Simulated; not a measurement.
# Optical response of a layer of CaH2O2 (model structure)

Wanted: the polarisability per area and the absorbance of a CaH2O2 (model structure) sheet. The cell was made here by substitution or stacking, whether or not such a phase is known.

Program: an electronic-structure code. Level of theory: DFT, PBE, plane-wave PAW, default files, scalar-relativistic, independent-particle optical response without local fields. Results are calculated unless marked as measured.

### Step 1. Starting point

The cell holds 5 atoms: 1 Ca, 2 O and 2 H. Cell: a = 3.444 Å, b = 3.444 Å, c = 32.502 Å, α = 90.0°, β = 90.0°, γ = 60.0°. All Mg replaced by Ca in a single layer of MgH2O2. Vacuum lies along c. The height across the vacuum is the one that the program set for its solve, not the one typed.

### Step 2. Relaxation

Spectra hang on bond lengths, so the cell is first brought to its minimum.

This step: DFT, PBE, plane-wave PAW, default files, scalar-relativistic, relaxation.

The input, input.yaml:

```yaml
crystal:
  lattice:
    - [3.44400597, 0.0, 0.0]
    - [1.72200299, 2.98259666, 0.0]
    - [0.0, 0.0, 19.9770838]
  atoms:
    - { symbol: Ca, position: [0.3333, 0.3333, 0.5] }
    - { symbol: O, position: [0.0, 0.0, 0.55723779] }
    - { symbol: O, position: [0.6666, 0.6666, 0.44276221] }
    - { symbol: H, position: [0.9717, 0.9717, 0.60890099] }
    - { symbol: H, position: [0.6949, 0.6949, 0.39109901] }
  periodic: [true, true, false]
kpoints:
  mp_grid: { grid: [9, 9, 1] }
scf:
  occupations: { method: fermi_dirac, width: 0.05 }
hamiltonian:
  xc: pbe
  pseudopotentials: { kind: paw }
output:
  forces: true
  stress: true
relax:
  f_tol: 0.02
  max_steps: 50
  cell: {}
```

Run with:

```
> dft run input.yaml --threads 4 --pin off --max-ram 8192MiB --backend cpu --events-out ev --progress --plain --runs-dir out
```

Numbers of over 12 decimals in the logs are rounded to 6 here.

Output:

```text
Warning: crystal.periodic: the lattice vector that does not repeat stood 0.000° off the slab's normal, 19.977 Å along it as the deck builds it. The run solves the slab on a vector along the normal, 32.502 Å long, with every atom where it was (on the deck's vector they left 15.63 Å outside them, and the widest stretch free of ions among them is 1.14 Å). A fractional position that the run reports is one of the run's ce [...]
crystal.periodic: the lattice vector that does not repeat stood 0.000° off the slab's normal, 19.977 Å along it as the deck builds it. The run solves the slab on a vector along the normal, 32.502 Å long, with every atom where it was (on the deck's vector they left 15.63 Å outside them, and the widest stretch free of ions among them is 1.14 Å). A fractional position that the run reports is one of the run's cell, which [...]
Engine: dft, x86_64-unknown-linux-gnu
Pseudopotentials: kind: paw
Pseudopotential: Ca, paw, valence charge 10, recommended cutoff 420 eV (normal), Ca.paw
Pseudopotential: O, paw, valence charge 6, recommended cutoff 420 eV (normal), O.paw
Pseudopotential: H, paw, valence charge 1, recommended cutoff 420 eV (normal), H.paw
Functional definition: PBE
  parameter kappa = 0.804
  parameter beta = 0.066725
  exchange = pbe_x(kappa = kappa, mu = beta*pi^2/3)
  correlation = pbe_c(beta = beta)
Crystal: 5 atoms, lattice volume = 333.864 Å³
Basis set: ecut = 420 eV, 6505 PW (Γ), exchange–correlation on 48×48×450 points (8 copies of the dense FFT grid, shifted against one another)
Bands: 17, of which v1, the nominal top of the filled ones, is band 12 counted from 1 (11 counted from 0)
Symmetry: 4 space group operations
Space group: C2/m (ITA 12), of the structure as read, at distance tolerance 6.9e-5 Å
k-points: 25 of 81
Non-local potential: Ca, projectors of the file, l = 0: 3, l = 1: 2, l = 2: 2
Non-local potential: O, projectors of the file, l = 0: 2, l = 1: 2, l = 2: 1
Non-local potential: H, projectors of the file, l = 0: 2, l = 1: 1
PAW form: soft (Blöchl's): semilocal exchange-correlation on the pseudo side does not see the compensation charge
PAW one-centre angular grid: Ca, 110 points (default); XC on 64 Gauss nodes
PAW one-centre angular grid: O, 110 points (default); XC on 64 Gauss nodes
PAW one-centre angular grid: H, 110 points (default); XC on 64 Gauss nodes
Initial density: superposition of atomic densities (neutral atoms: chi_scale 0, normalization atom), corrected by the library's trained network
Initial wavefunctions: pseudopotential atomic-orbital guess
Functional: x = pbe(κ = 0.804, μ = 0.219515), c = pbe(β = 0.066725)
SCF iter   1: F=—  HF=-2987.424472 eV  |F-HF|=—  |Δ(HF+E_count)|=         —  Δρ=9.32e-4  dr2=3.95e-3  ethr=1.77e-3  ⟨swp⟩=12.4  Hψ=3645  notcnv=0
preconditioner: auto → Resta (q_TF=auto, 1.759 Å⁻¹)  ε∞=1.4  [insulator: Δε(μ)=3.395 eV  Ē_g=15.409 eV  σ=0.050 eV  W_gap=1.00  n_scr=18 (ndim 8)  ℏωp=9.5 eV  f_vac=0.806  D(μ)=0.00/eV (n_scr^D=0)  ε∞_Penn≈1.4  vacuum switching on, ρ_ref=1.7e-2 e/Å³]
SCF iter   2: F=—  HF=-2987.426890 eV  |F-HF|=—  |Δ(HF+E_count)|=   2.42e-3  Δρ=5.84e-4  dr2=1.41e-3  ethr=1.65e-5  ⟨swp⟩=2.4  Hψ=958  notcnv=0  defer=21
SCF iter   3: F=—  HF=-2987.427091 eV  |F-HF|=—  |Δ(HF+E_count)|=   2.01e-4  Δρ=3.12e-4  dr2=3.63e-4  ethr=5.89e-6  ⟨swp⟩=2.8  Hψ=803  notcnv=0  defer=21
SCF iter   4: F=—  HF=-2987.427221 eV  |F-HF|=—  |Δ(HF+E_count)|=   1.30e-4  Δρ=9.23e-5  dr2=4.99e-5  ethr=1.51e-6  ⟨swp⟩=2.0  Hψ=622  notcnv=0  defer=21
SCF iter   5: F=—  HF=-2987.427129 eV  |F-HF|=—  |Δ(HF+E_count)|=   9.23e-5  Δρ=5.07e-5  dr2=7.74e-6  ethr=2.08e-7  ⟨swp⟩=2.0  Hψ=633  notcnv=0  defer=25
SCF iter   6: F=—  HF=-2987.427127 eV  |F-HF|=—  |Δ(HF+E_count)|=   1.39e-6  Δρ=8.86e-6  dr2=2.21e-7  ethr=3.22e-8  ⟨swp⟩=3.3  Hψ=819  notcnv=0  defer=25
SCF iter   7: F=-2987.427127 eV  HF=-2987.427127 eV  |F-HF|=2.21e-9  |Δ(HF+E_count)|=   1.09e-7  Δρ=1.31e-6  dr2=7.87e-9  ethr=4.17e-10  ⟨swp⟩=5.3  Hψ=1589  notcnv=0
SCF 1 converged in 7 iterations: F = -2987.427127 eV  dr2 = 7.87e-9
  greatest PAW one-centre occupation: 0.996 electrons in one spin orbital (limit 2), on the Ca atom at site 0 (counted from 0), in its partial waves of l = 0
relax step   1: F+E_penalty+E_count = -2987.42712744 eV  Δ(F+E_penalty+E_count) = +0.000e0 eV  max|allowed force component| = 3.473e0 eV/Å  Δτ_max = 0.0000 Å  P = +4.849 N/m  Ω = 333.864 Å³  fix = [c, alpha, beta]  reactions: c +0.000 N/m; alpha +0.000, beta +0.000 N/m/rad  (7 SCF iters, dr2 threshold 1.00e-7 eV, accepted)
Crystal: 5 atoms, lattice volume = 354.121 Å³
Basis set: ecut = 420 eV, 6871 PW (Γ), exchange–correlation on 48×48×450 points (8 copies of the dense FFT grid, shifted against one another)
Initial density: handed on by an earlier stage of this run
Initial wavefunctions: those handed on with the density
iter 1 solved again at ethr=2.88e-4 eV; its pass at ethr=3.10e-3 eV (dr2=6.92e-2 eV) is discarded
SCF iter   1: F=—  HF=-2987.805617 eV  |F-HF|=—  |Δ(HF+E_count)|=         —  Δρ=5.14e-3  dr2=6.92e-2  ethr=2.88e-4  ⟨swp⟩=2.1  Hψ=2958  notcnv=0
preconditioner: auto → Resta (q_TF=auto, 1.742 Å⁻¹)  ε∞=1.4  [insulator: Δε(μ)=3.507 eV  Ē_g=15.293 eV  σ=0.050 eV  W_gap=1.00  n_scr=18 (ndim 8)  ℏωp=9.3 eV  f_vac=0.817  D(μ)=0.00/eV (n_scr^D=0)  ε∞_Penn≈1.4  vacuum switching on, ρ_ref=1.7e-2 e/Å³]
SCF iter   2: F=—  HF=-2987.787154 eV  |F-HF|=—  |Δ(HF+E_count)|=   1.85e-2  Δρ=2.27e-3  dr2=6.43e-3  ethr=2.88e-4  ⟨swp⟩=3.5  Hψ=865  notcnv=0  defer=2
SCF iter   3: F=—  HF=-2987.787677 eV  |F-HF|=—  |Δ(HF+E_count)|=   5.22e-4  Δρ=8.66e-4  dr2=1.07e-3  ethr=2.68e-5  ⟨swp⟩=2.4  Hψ=772  notcnv=0  defer=6
SCF iter   4: F=—  HF=-2987.788011 eV  |F-HF|=—  |Δ(HF+E_count)|=   3.34e-4  Δρ=4.60e-4  dr2=6.73e-4  ethr=4.47e-6  ⟨swp⟩=2.0  Hψ=655  notcnv=0  defer=8
SCF iter   5: F=—  HF=-2987.787868 eV  |F-HF|=—  |Δ(HF+E_count)|=   1.42e-4  Δρ=6.44e-5  dr2=7.28e-6  ethr=2.81e-6  ⟨swp⟩=2.4  Hψ=629  notcnv=0  defer=8
SCF iter   6: F=—  HF=-2987.787782 eV  |F-HF|=—  |Δ(HF+E_count)|=   8.58e-5  Δρ=1.60e-5  dr2=4.38e-7  ethr=2.08e-9  ⟨swp⟩=4.2  Hψ=2048  notcnv=0
SCF iter   7: F=-2987.787782 eV  HF=-2987.787782 eV  |F-HF|=3.58e-9  |Δ(HF+E_count)|=   7.54e-8  Δρ=2.19e-6  dr2=6.81e-9  ethr=1.82e-9  ⟨swp⟩=2.4  Hψ=1401  notcnv=0
SCF 2 converged in 7 iterations: F = -2987.787782 eV  dr2 = 6.81e-9
  greatest PAW one-centre occupation: 0.995 electrons in one spin orbital (limit 2), on the Ca atom at site 0 (counted from 0), in its partial waves of l = 0
[...]
preconditioner: auto → none  [insulator: Δε(μ)=3.808 eV  Ē_g=15.576 eV  σ=0.050 eV  W_gap=1.00  n_scr=16 (ndim 8)  ℏωp=9.1 eV  f_vac=0.820  D(μ)=0.00/eV (n_scr^D=0)  ε∞_Penn≈1.3]
SCF iter   2: F=—  HF=-2987.814199 eV  |F-HF|=—  |Δ(HF+E_count)|=   1.85e-3  Δρ=2.33e-3  dr2=6.82e-3  ethr=1.09e-4  ⟨swp⟩=2.6  Hψ=715  notcnv=0
SCF iter   3: F=—  HF=-2987.814306 eV  |F-HF|=—  |Δ(HF+E_count)|=   1.07e-4  Δρ=1.21e-3  dr2=2.70e-3  ethr=2.75e-5  ⟨swp⟩=2.4  Hψ=744  notcnv=0
SCF iter   4: F=—  HF=-2987.813945 eV  |F-HF|=—  |Δ(HF+E_count)|=   3.61e-4  Δρ=1.39e-4  dr2=3.83e-5  ethr=1.09e-5  ⟨swp⟩=2.1  Hψ=664  notcnv=0  defer=2
SCF iter   5: F=—  HF=-2987.813842 eV  |F-HF|=—  |Δ(HF+E_count)|=   1.03e-4  Δρ=4.85e-5  dr2=3.03e-6  ethr=1.54e-7  ⟨swp⟩=3.3  Hψ=791  notcnv=0  defer=3
SCF iter   6: F=-2987.813843 eV  HF=-2987.813843 eV  |F-HF|=2.57e-8  |Δ(HF+E_count)|=   8.73e-7  Δρ=7.30e-6  dr2=1.02e-7  ethr=2.02e-9  ⟨swp⟩=5.6  Hψ=1633  notcnv=0
SCF 3 converged in 6 iterations: F = -2987.813843 eV  dr2 = 1.02e-7
relax step   3: F+E_penalty+E_count = -2987.81384315 eV  Δ(F+E_penalty+E_count) = -2.606e-2 eV  max|allowed force component| = 4.600e-1 eV/Å  Δτ_max = 0.0615 Å  P = +0.091 N/m  Ω = 365.996 Å³  energy of the carried Pulay correction = -1.858e-2 eV  fix = [c, alpha, beta]  reactions: c +0.000 N/m; alpha +0.000, beta +0.000 N/m/rad  (6 SCF iters, dr2 threshold 5.00e-7 eV, accepted)
[...]
relax step   4: F+E_penalty+E_count = -2987.82457664 eV  Δ(F+E_penalty+E_count) = -1.073e-2 eV  max|allowed force component| = 3.909e-2 eV/Å  Δτ_max = 0.0942 Å  P = +0.041 N/m  Ω = 365.175 Å³  energy of the carried Pulay correction = -1.813e-2 eV  fix = [c, alpha, beta]  reactions: c +0.000 N/m; alpha -0.000, beta -0.000 N/m/rad  (6 SCF iters, dr2 threshold 5.00e-7 eV, accepted)
[...]
relax step   5: F+E_penalty+E_count = -2987.82572006 eV  Δ(F+E_penalty+E_count) = -1.143e-3 eV  max|allowed force component| = 1.065e-3 eV/Å  Δτ_max = 0.0082 Å  P = -0.006 N/m  Ω = 365.098 Å³  energy of the carried Pulay correction = -1.808e-2 eV  fix = [c, alpha, beta]  reactions: c -0.000 N/m; alpha +0.000, beta +0.000 N/m/rad  (6 SCF iters, dr2 threshold 9.55e-8 eV, accepted)
[...]
relax step   6: F+E_penalty+E_count = -2987.85838978 eV  Δ(F+E_penalty+E_count) = -3.267e-2 eV  max|allowed force component| = 5.683e-3 eV/Å  Δτ_max = 0.0000 Å  P = +0.514 N/m  Ω = 365.098 Å³  fix = [c, alpha, beta]  reactions: c +0.000 N/m; alpha +0.000, beta +0.000 N/m/rad  stress off target by 5.21e-1 N/m on what of the cell is left free  SCF on the basis re-selected at this cell (its energy is not comparable with the rows above)  (7 SCF iters)
[...]
relax step   7: F+E_penalty+E_count = -2987.85809943 eV  Δ(F+E_penalty+E_count) = +2.904e-4 eV  max|allowed force component| = 3.193e-2 eV/Å  Δτ_max = 0.0097 Å  P = +0.093 N/m  Ω = 369.988 Å³  energy of the carried Pulay correction = -3.001e-3 eV  fix = [c, alpha, beta]  reactions: c +0.000 N/m; alpha +0.000, beta +0.000 N/m/rad  (6 SCF iters, dr2 threshold 3.30e-7 eV, accepted)
[...]
relax step   8: F+E_penalty+E_count = -2987.85765203 eV  Δ(F+E_penalty+E_count) = +4.474e-4 eV  max|allowed force component| = 1.539e-3 eV/Å  Δτ_max = 0.0005 Å  P = +0.003 N/m  Ω = 370.808 Å³  energy of the carried Pulay correction = -3.534e-3 eV  fix = [c, alpha, beta]  reactions: c +0.000 N/m; alpha +0.000, beta +0.000 N/m/rad  (5 SCF iters, dr2 threshold 6.37e-8 eV, accepted)
iter 1 solved again at ethr=1.12e-6 eV; its pass at ethr=3.10e-3 eV (dr2=2.69e-4 eV) is discarded
SCF iter   1: F=—  HF=-2987.859798 eV  |F-HF|=—  |Δ(HF+E_count)|=         —  Δρ=7.68e-5  dr2=1.86e-6  ethr=1.12e-6  ⟨swp⟩=4.1  Hψ=4847  notcnv=0
preconditioner: auto → none  [insulator: Δε(μ)=3.707 eV  Ē_g=15.484 eV  σ=0.050 eV  W_gap=1.00  n_scr=16 (ndim 8)  ℏωp=9.0 eV  f_vac=0.813  D(μ)=0.00/eV (n_scr^D=0)  ε∞_Penn≈1.3]
SCF iter   2: F=—  HF=-2987.860659 eV  |F-HF|=—  |Δ(HF+E_count)|=   8.61e-4  Δρ=3.75e-5  dr2=6.27e-7  ethr=7.74e-9  ⟨swp⟩=3.1  Hψ=860  notcnv=0
SCF iter   3: F=—  HF=-2987.861022 eV  |F-HF|=—  |Δ(HF+E_count)|=   3.63e-4  Δρ=1.73e-5  dr2=1.86e-7  ethr=2.61e-9  ⟨swp⟩=2.4  Hψ=653  notcnv=0
SCF iter   4: F=—  HF=-2987.861167 eV  |F-HF|=—  |Δ(HF+E_count)|=   1.45e-4  Δρ=1.89e-6  dr2=7.42e-9  ethr=7.77e-10  ⟨swp⟩=2.8  Hψ=739  notcnv=0
SCF iter   5: F=—  HF=-2987.861170 eV  |F-HF|=—  |Δ(HF+E_count)|=   3.03e-6  Δρ=6.06e-7  dr2=3.38e-10  ethr=3.09e-11  ⟨swp⟩=2.9  Hψ=798  notcnv=0
SCF iter   6: F=-2987.861170 eV  HF=-2987.861170 eV  |F-HF|=4.46e-8  |Δ(HF+E_count)|=   6.53e-7  Δρ=1.10e-7  dr2=2.42e-11  ethr=1.00e-12  ⟨swp⟩=5.9  Hψ=2450  notcnv=0
SCF 9 converged in 6 iterations: F = -2987.861170 eV  dr2 = 2.42e-11
relax step   9: F+E_penalty+E_count = -2987.86117046 eV  Δ(F+E_penalty+E_count) = -3.518e-3 eV  max|allowed force component| = 8.671e-4 eV/Å  Δτ_max = 0.0000 Å  P = +0.022 N/m  Ω = 370.808 Å³  fix = [c, alpha, beta]  reactions: c +0.000 N/m; alpha +0.000, beta +0.000 N/m/rad  stress off target by 2.28e-2 N/m on what of the cell is left free  SCF on the basis re-selected at this cell (its energy is not comparable with the rows above)  (6 SCF iters)
basis re-selected at this cell: Δ(F+E_penalty+E_count) = -3.518e-3 eV, ΔP = +0.019 N/m vs the last step (what re-selecting the basis moved, of the pressure what is left beyond the Pulay correction that the steps carried, after the strain that the cell walked since its last selection, with what the two solves' SCF thresholds leave and, on support functions, any second-order correction that the steps lacked; it is no m [...]
SCF converged after 6 iterations
Free energy (F): -2987.861170 eV
Harris-Foulkes:  -2987.861170 eV  (|F-HF|=4.46e-8)
Internal energy: -2987.861170 eV  (E = F + TS)
E sigma→0 (E₀):  -2987.861170 eV
Fermi energy:    -3.025150 eV
--- Per-component energies (eV) ---
  E_band       = -392.267771
  E_kinetic    = 658.325634
  E_local      = -33029.375003  (includes V_loc(G=0)·N_el)
  E_nonlocal   = 163.127259
  E_hartree    = 16168.763921
  E_xc         = -303.771642
  E_vxc        = -383.810319  (∫ρ·V_xc dr)
  E_paw        = -1176.256476  (= ΣΔE_a)
  E_vpaw       = -138.065468  (= ΣTr[D̂ρ^β])
  E_aug_tail   = 0.002349  (compensation charges beyond the density's cutoff)
  E_ewald      = 14531.322788
  E_smearing   = -0.000000  (= −TS)
  E_closure    = 0.000000  (closes the sum)
  Σ components = -2987.861170   (vs F -2987.861170, Δ=0.00e0)
--- Forces (eV/Å), atoms counted from 1 ---
  atom   1  Ca    -0.00000000     0.00000000     0.00000000
  atom   2  O     -0.00001133    -0.00000654    -0.00086708
  atom   3  O      0.00001133     0.00000654     0.00086708
  atom   4  H     -0.00000401    -0.00000232     0.00050151
  atom   5  H      0.00000401     0.00000232    -0.00050151
  max |Σ_I F_I| component: 1.08e-19 eV/Å
--- 2D stress c σ (N/m, compression-positive) ---
        0.022208       0.000997      -0.000000
        0.000997       0.021057      -0.000000
       -0.000000      -0.000000       0.000000
  P = ½ c Tr σ = 0.0216 N/m
--- Relaxed structure (7 steps of the walk, 7 accepted, 2 SCFs on fresh bases) ---
  F+E_penalty+E_count = -2987.86117046 eV   max|allowed force component| = 8.671e-4 eV/Å   (the final SCF, on the basis selected at the relaxed cell)
  cell:  # Å, volume = 370.8076 Å³
    - [3.629492, -0.000107475, 0]
    - [1.814653, 3.143286, 0]
    - [0, 0, 32.502097]
  atoms:
    - { symbol: Ca, position: [0.333300, 0.333300, 0.307320] }
    - { symbol: O, position: [-3.895819920226402e-5, -3.895819920226391e-5, 0.342191] }
    - { symbol: O, position: [0.666639, 0.666639, 0.272449] }
    - { symbol: H, position: [0.999964, 0.999964, 0.371933] }
    - { symbol: H, position: [0.666636, 0.666636, 0.242707] }
```

Elapsed: 14 s, on 4 threads of Intel Xeon Platinum 8375C at 2.90GHz (Ice Lake), shared host; peak memory 0.78 GiB.

With the open boundary the program solves in a cell lengthened to 32.5 Å along the normal; volumes below are of that cell.

Step by step:

```tsv
step	energy less that of the first step (eV)	largest force component (eV/Å)	volume (Å³)
1	0.0000	3.4733	333.86
2	-0.3607	1.1156	354.12
3	-0.3867	0.4600	366.00
4	-0.3974	0.0391	365.18
5	-0.3986	0.0011	365.10
6*	-0.4313	0.0057	365.10
7	-0.4310	0.0319	369.99
8	-0.4305	0.0015	370.81
9*	-0.4340	0.0009	370.81
```

Relaxation steps marked * repeat the geometry before them on a plane-wave basis chosen anew for their cell, so energy and pressure can jump there.

Forces are held to the 4 operations that the run works with; a distortion that breaks them can't arise in this run.

```tsv
cell as run	before	after	change
a (Å)	3.444	3.629	+5.4 %
b (Å)	3.444	3.629	+5.4 %
```

The atoms that moved most (Å, along periodic axes as changes of fractional coordinates times the final cell, across vacuum about the mean position):

```tsv
atom	dx	dy	dz	length
H4	0.154	0.089	-0.075	0.193
H5	-0.154	-0.089	0.075	0.193
O2	0.000	0.000	-0.010	0.010
O3	0.000	0.000	0.010	0.010
```

The relaxed structure:

```cif
data_structure
_symmetry_space_group_name_H-M 'P 1'
_symmetry_Int_Tables_number 1
_cell_length_a 3.6295
_cell_length_b 3.6295
_cell_length_c 32.5021
_cell_angle_alpha 90.000
_cell_angle_beta 90.000
_cell_angle_gamma 60.003
_cell_volume 370.81
loop_
_atom_site_label
_atom_site_type_symbol
_atom_site_fract_x
_atom_site_fract_y
_atom_site_fract_z
_atom_site_occupancy
Ca1 Ca 0.33330 0.33330 0.30732 1
O2 O 0.99996 0.99996 0.34219 1
O3 O 0.66664 0.66664 0.27245 1
H4 H 0.99996 0.99996 0.37193 1
H5 H 0.66664 0.66664 0.24271 1
```

The relaxation ends with a largest force component of 8.7e-4 eV/Å.

(Continued in part 2 of 2.)

[Logs are printed without paths, hosts, clocks, repeated set-up lines and the standing remarks that a program may print on its own settings, such as how far it seeks lower states.]

[Hosts, paths, dates, database ids (printed as entryN), source tags and the programs' standing remarks are cut or masked in the printed files.]
